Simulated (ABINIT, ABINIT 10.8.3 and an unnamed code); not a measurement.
## CaS (Oldhamite): one GW calculation in two programs

At matched settings, how closely do two programs agree for CaS (Oldhamite)?

Calculated with ABINIT 10.8.3 and the unnamed code; PBE and many-body steps on it, plane waves.

The database entry behind the starting cell differs from later determinations by our own check (0.1 to 0.3 % short, probably kX units), so it need not match the best structure at ambient conditions.

## 1. Set-up

It takes space group Fm-3m (No. 225, cubic). Conventional cell: a = 5.686 Å, b = 5.686 Å, c = 5.686 Å, α = 90.00°, β = 90.00°, γ = 90.00°. Nearest to Ca lie 6 S at 2.84 Å. Nearest to S lie 6 Ca at 2.84 Å. Farther neighbours and most contacts between anions are not listed.

The cell and positions come from the Crystallography Open Database and are kept as given unless a step says otherwise.

## 2. Empty states on the mesh, 6×6×6 mesh, 850 bands

This step: ABINIT 10.8.3; DFT, PBE, plane waves, norm-conserving pseudopotentials.

The sums over transitions need many empty states on a uniform mesh; this step solves for them.

run.abi reads:

```
acell 3*1.0 Angstrom
rprim 
  -0.000000000000 2.843000000000 2.843000000000
  2.843000000000 0.000000000000 2.843000000000
  2.843000000000 2.843000000000 0.000000000000
ntypat 2
znucl 20 16
natom 2
typat 1 2
xred 
  0.000000000000 0.000000000000 0.000000000000
  0.500000000000 0.500000000000 0.500000000000
pp_dirpath "pseudos"
pseudos "Ca.upf, S.upf"
ecut 28
ngkpt 6 6 6
nshiftk 1
shiftk 0 0 0
kptopt 1
chksymbreak 0
irdden 1
istwfk *1
nband 850
prtvol 0
optdriver 6
gwr_task "HDIAGO"
paral_kgb 0
occopt 1
indata_prefix "in"
outdata_prefix "out"
tmpdata_prefix "tmp"
```

Started as:

```
$ OMP_NUM_THREADS=1 mpirun -n 4 abinit run.abi > log
```

What it wrote:

```text
.Version 10.8.3 of ABINIT. v10.8.2 released Aug 2026.

 Symmetries : space group Fm -3 m (#225); Bravais cF (face-center cubic)
[... echo of the input left out ...]
== DATASET  1 ==================================================================
-   mpi_nproc: 4, omp_nthreads: 1 (-1 if OMP is not activated)

--- !DatasetInfo
iteration_state: {dtset: 1, }
dimensions: {natom: 2, nkpt: 16, mband: 850, nsppol: 1, nspinor: 1, nspden: 1, mpw: 2210, }
cutoff_energies: {ecut:  28.0, pawecutdg:  -1.0, }
[...]
Indirect band gap semiconductor
 Fundamental gap:     2.353 (eV)
   VBM:     4.216 (eV) at k: [ 0.0000E+00,  0.0000E+00,  0.0000E+00]
   CBM:     6.569 (eV) at k: [ 5.0000E-01,  5.0000E-01,  0.0000E+00]
 Direct gap:         3.162 (eV) at k: [ 5.0000E-01,  5.0000E-01,  0.0000E+00]

== END DATASET(S) ==============================================================
================================================================================

 -outvars: echo values of variables after computation  --------
           etotal      0.0000000000E+00
            nband         850
             nkpt          16
          spgroup         225
 [... the other variables as echoed above ...]

 Calculation completed.
```

It took 31 s on 4 MPI ranks of Intel Xeon Platinum 8488C (Sapphire Rapids), shared host; peak memory 1.5 GiB.

This step gave:

| Quantity | Value |
| --- | --- |
| gap | 2.353 eV |
| k of the valence top | 0, 0, 0 |
| k of the conduction bottom | 0.5, 0.5, 0 |
| least direct gap | 3.162 eV |
| k points computed | 16 |
| lowest point of the top converged band, above the valence top | 381.4318 eV |

On this mesh the gap is 2.353 eV.

The density comes from a self-consistent run that is not shown.

## 3. Screening, 6×6×6 mesh, 348 bands, screening to 283 eV

The RPA dielectric matrix is built and inverted for each q.

This step: RPA screening on PBE, plane waves, norm-conserving pseudopotentials.

Edit run.abi of step 2 so:

```diff
@@ -20,10 +20,11 @@
 chksymbreak 0
-irdden 1
 istwfk *1
-nband 850
-prtvol 0
-optdriver 6
-gwr_task "HDIAGO"
-paral_kgb 0
 occopt 1
+irdwfk 1
+optdriver 3
+nband 348
+ecuteps 10.4
+inclvkb 2
+awtr 1
+symchi 1
 indata_prefix "in"
```

What it wrote:

```text
.Version 10.8.3 of ABINIT. v10.8.2 released Aug 2026.

 Symmetries : space group Fm -3 m (#225); Bravais cF (face-center cubic)
[... echo of the input left out ...]
== DATASET  1 ==================================================================
-   mpi_nproc: 4, omp_nthreads: 1 (-1 if OMP is not activated)

--- !DatasetInfo
iteration_state: {dtset: 1, }
dimensions: {natom: 2, nkpt: 16, mband: 348, nsppol: 1, nspinor: 1, nspden: 1, mpw: 2210, }
cutoff_energies: {ecut:  28.0, pawecutdg:  -1.0, }
electrons: {nelect:   1.60000000E+01, charge:   0.00000000E+00, occopt:   1.00000000E+00, tsmear:   1.00000000E-02, }

 SCREENING: Calculation of the susceptibility and dielectric matrices

 Based on a program developped by R.W. Godby, V. Olevano, G. Onida, and L. Reining.
 Incorporated in ABINIT by V. Olevano, G.-M. Rignanese, and M. Torrent.
.Using double precision arithmetic ; gwpc =  8

[... cell and pseudopotentials left out ...]
--------------------------------------------------------------------------------

 ==== K-mesh for the wavefunctions ====
 Number of points in the irreducible wedge :    16
[... list of points left out ...]
 Together with 48 symmetry operations and time-reversal symmetry
 yields   216 points in the full Brillouin Zone.

 ==== Q-mesh for the screening function ====
 Number of points in the irreducible wedge :    16
[... list of points left out ...]
 Together with 48 symmetry operations and time-reversal symmetry
 yields   216 points in the full Brillouin Zone.

 setmesh: FFT mesh size selected  =    30x   30x   30
          total number of points  =        27000

 vcoul_init : cutoff-mode = AUXILIARY_FUNCTION
 q-points for optical limit:   1
     1)      0.000010    0.000020    0.000030

- screening: taking advantage of time-reversal symmetry
- Maximum band index for partially occupied states nbvw = 8
- Remaining bands to be divided among processors   nbcw = 340
- Number of bands treated by each node ~85

 Number of electrons calculated from density =   16.0000; Expected =   16.0000
 average of density, n =  0.051590
 r_s =    1.6664
 omega_plasma =   21.9097 [eV]

 calculating chi0 at frequencies [eV] :
  1    0.000000E+00    0.000000E+00
  2    0.000000E+00    2.190973E+01

--------------------------------------------------------------------------------
  q-point number  1        q = ( 0.000000, 0.000000, 0.000000) [r.l.u.]
--------------------------------------------------------------------------------
[... chi0 elements left out ...]
 For q-point:  0.000010 0.000020 0.000030
  dielectric constant =   4.7044
  dielectric constant without local fields =   5.5363

  Average fulfillment of the sum rule on Im[epsilon] for q-point    1 :     87.53  [%]
[... wings left out ...]
  q-point number  2        q = ( 0.166667, 0.000000, 0.000000) [r.l.u.]
--------------------------------------------------------------------------------
[... chi0 elements left out ...]
  Average fulfillment of the sum rule on Im[epsilon] for q-point    2 :     88.30  [%]

 [... 14 further q-points ...]
```

It took 11 min on 4 MPI ranks; peak memory 3.5 GiB; 43 min of CPU time.

This step gave:

```
ε∞ with local fields, on this mesh, along the program's q direction : 4.704
the same without local fields                                       : 5.536
plasma frequency                                                    : 21.91 eV
plane waves in the screening matrix                                 : 531
```

Local fields lower ε∞ by 15 %.

## 4. ABINIT, norm-conserving, Godby-Needs plasmon pole

The self-energy is evaluated for the states that the input lists, and the levels follow from it, in one-shot runs by the linearised quasiparticle equation.

This step: G0W0 on PBE, plane waves, norm-conserving pseudopotentials.

Edit run.abi of step 3 so:

```diff
@@ -23,8 +23,17 @@
 irdwfk 1
-optdriver 3
+optdriver 4
 nband 348
+gwcalctyp 0
+ecutsigx 28
+symsigma 1
+nkptgw 2
+kptgw 
+  0.0000000000 0.0000000000 0.0000000000
+  0.5000000000 0.5000000000 0.0000000000
+bdgw 
+  6 11
+  7 10
 ecuteps 10.4
-inclvkb 2
-awtr 1
-symchi 1
+irdscr 1
+ppmodel 1
 indata_prefix "in"
```

What it wrote:

```text
.Version 10.8.3 of ABINIT. v10.8.2 released Aug 2026.

 Symmetries : space group Fm -3 m (#225); Bravais cF (face-center cubic)
[... echo of the input left out ...]
== DATASET  1 ==================================================================
-   mpi_nproc: 4, omp_nthreads: 1 (-1 if OMP is not activated)

--- !DatasetInfo
iteration_state: {dtset: 1, }
dimensions: {natom: 2, nkpt: 16, mband: 348, nsppol: 1, nspinor: 1, nspden: 1, mpw: 2210, }
cutoff_energies: {ecut:  28.0, pawecutdg:  -1.0, }
electrons: {nelect:   1.60000000E+01, charge:   0.00000000E+00, occopt:   1.00000000E+00, tsmear:   1.00000000E-02, }

 SIGMA: Calculation of the GW corrections

 Based on a program developped by R.W. Godby, V. Olevano, G. Onida, and L. Reining.
 Incorporated in ABINIT by V. Olevano, G.-M. Rignanese, and M. Torrent.
.Using double precision arithmetic ; gwpc =  8

[... cell and pseudopotentials left out ...]
--------------------------------------------------------------------------------

 ==== K-mesh for the wavefunctions ====
 Number of points in the irreducible wedge :    16
[... list of points left out ...]
 Together with 48 symmetry operations and time-reversal symmetry
 yields   216 points in the full Brillouin Zone.

 ==== Q-mesh for screening function ====
 Number of points in the irreducible wedge :    16
[... list of points left out ...]
 Together with 48 symmetry operations and time-reversal symmetry
 yields   216 points in the full Brillouin Zone.

 vcoul_init : cutoff-mode = AUXILIARY_FUNCTION
 q-points for optical limit:   1
     1)      0.000010    0.000020    0.000030
 setmesh: FFT mesh size selected  =    40x   40x   40
          total number of points  =        64000

 Number of electrons calculated from density =   16.0000; Expected =   16.0000
 average of density, n =  0.051590
 r_s =    1.6664
 omega_plasma =   21.9097 [eV]

 === KS Band Gaps ===
  >>>> For spin  1
   Minimum direct gap =   3.1624 [eV], located at k-point      :   0.5000  0.5000  0.0000
   Fundamental gap    =   2.3533 [eV], Top of valence bands at :   0.0000  0.0000  0.0000
                                       Bottom of conduction at :   0.5000  0.5000  0.0000
 SIGMA fundamental parameters:
 PLASMON POLE MODEL  1
 number of plane-waves for SigmaX                 2133
 number of plane-waves for SigmaC and W            531
 number of plane-waves for wavefunctions          2133
 number of bands                                   348
 number of independent spin polarizations            1
 number of spinorial components                      1
 number of k-points in IBZ                          16
 number of q-points in IBZ                          16
 number of symmetry operations                      48
 number of k-points in BZ                          216
 number of q-points in BZ                          216
 number of frequencies for dSigma/dE                 9
 frequency step for dSigma/dE [eV]                0.25
 number of omega for Sigma on real axis              0
 max omega for Sigma on real axis  [eV]           0.00
 zcut for avoiding poles [eV]                     0.10

 EPSILON^-1 parameters (SCR file):
 dimension of the eps^-1 matrix on file            531
 dimension of the eps^-1 matrix used               531
 number of plane-waves for wavefunctions          2133
 number of bands                                   348
 number of q-points in IBZ                          16
 number of frequencies                               2
 number of real frequencies                          1
 number of imag frequencies                          1

 matrix elements of self-energy operator (all in [eV])

 Perturbative Calculation

--- !SelfEnergy_ee
iteration_state: {dtset: 1, }
kpoint     : [   0.000,    0.000,    0.000, ]
spin       : 1
KS_gap     :    4.163
QP_gap     :    6.572
Delta_QP_KS:    2.409
data: !SigmaeeData |
     Band     E0 <VxcDFT>   SigX SigC(E0)      Z dSigC/dE  Sig(E)    E-E0       E
        6   4.216 -13.121 -16.165   1.407   0.782  -0.279 -14.400  -1.279   2.937
        7   4.216 -13.121 -16.165   1.407   0.782  -0.279 -14.400  -1.279   2.937
        8   4.216 -13.121 -16.165   1.407   0.782  -0.279 -14.400  -1.279   2.937
        9   8.379 -12.202  -6.230  -4.574   0.808  -0.238 -11.073   1.130   9.508
       10   8.379 -12.202  -6.230  -4.574   0.808  -0.238 -11.073   1.130   9.508
       11   8.379 -12.202  -6.230  -4.574   0.808  -0.238 -11.073   1.130   9.508

--- !SelfEnergy_ee
iteration_state: {dtset: 1, }
kpoint     : [   0.500,    0.500,    0.000, ]
spin       : 1
KS_gap     :    3.162
QP_gap     :    5.196
Delta_QP_KS:    2.034
data: !SigmaeeData |
     Band     E0 <VxcDFT>   SigX SigC(E0)      Z dSigC/dE  Sig(E)    E-E0       E
        7   3.407 -12.647 -16.072   1.683   0.779  -0.283 -14.004  -1.358   2.049
        8   3.407 -12.647 -16.072   1.683   0.779  -0.283 -14.004  -1.358   2.049
        9   6.569 -10.205  -5.492  -3.887   0.818  -0.222  -9.529   0.676   7.245
       10   9.816 -15.060  -8.148  -4.913   0.800  -0.250 -13.461   1.598  11.414

== END DATASET(S) ==============================================================
================================================================================

 -outvars: echo values of variables after computation  --------
           etotal      0.0000000000E+00
            nband         348
             nkpt          16
          spgroup         225
 [... the other variables as echoed above ...]

 Calculation completed.
```

It took 3.3 min on 4 MPI ranks; peak memory 4.1 GiB.

Numbers from this step:

| Property | Result |
| --- | --- |
| G0W0 gap on the points computed | 4.308 eV |
| starting gap on the mesh | 2.353 eV |
| k of the valence top | 0, 0, 0 |
| k of the conduction bottom | 0.5, 0.5, 0 |
| Z at the valence top | 0.782 |
| Z at the conduction bottom | 0.818 |
| least direct G0W0 gap on the computed points | 5.196 eV |

The gap on the mesh goes from 2.35 eV to 4.31 eV, a correction of +1.95 eV.

[end of part 1 of 2]

[Paths, hosts, dates, memory and timing lines, banners, echoed tables and standing remarks are left out of the program output.]

[Logs are printed without paths, hosts, clocks, repeated set-up lines and the standing remarks that a program may print on its own settings, such as how far it seeks lower states.]

[Runs of the session that timed out or met a known fault of the program may be left out.]

[Hosts, paths, dates, database ids (printed as entryN), source tags and the programs' standing remarks are cut or masked in the printed files.]

[G0W0 gaps are taken among the corrected bands and points alone; a level outside them can change the order at an edge.]

[Where the unnamed code stands beside ABINIT at settings called matched, ABINIT's density can come from a denser mesh and the files from another edition; pairs whose starting gaps differed by over 0.03 eV were left out, so agreement reads better than it is.]
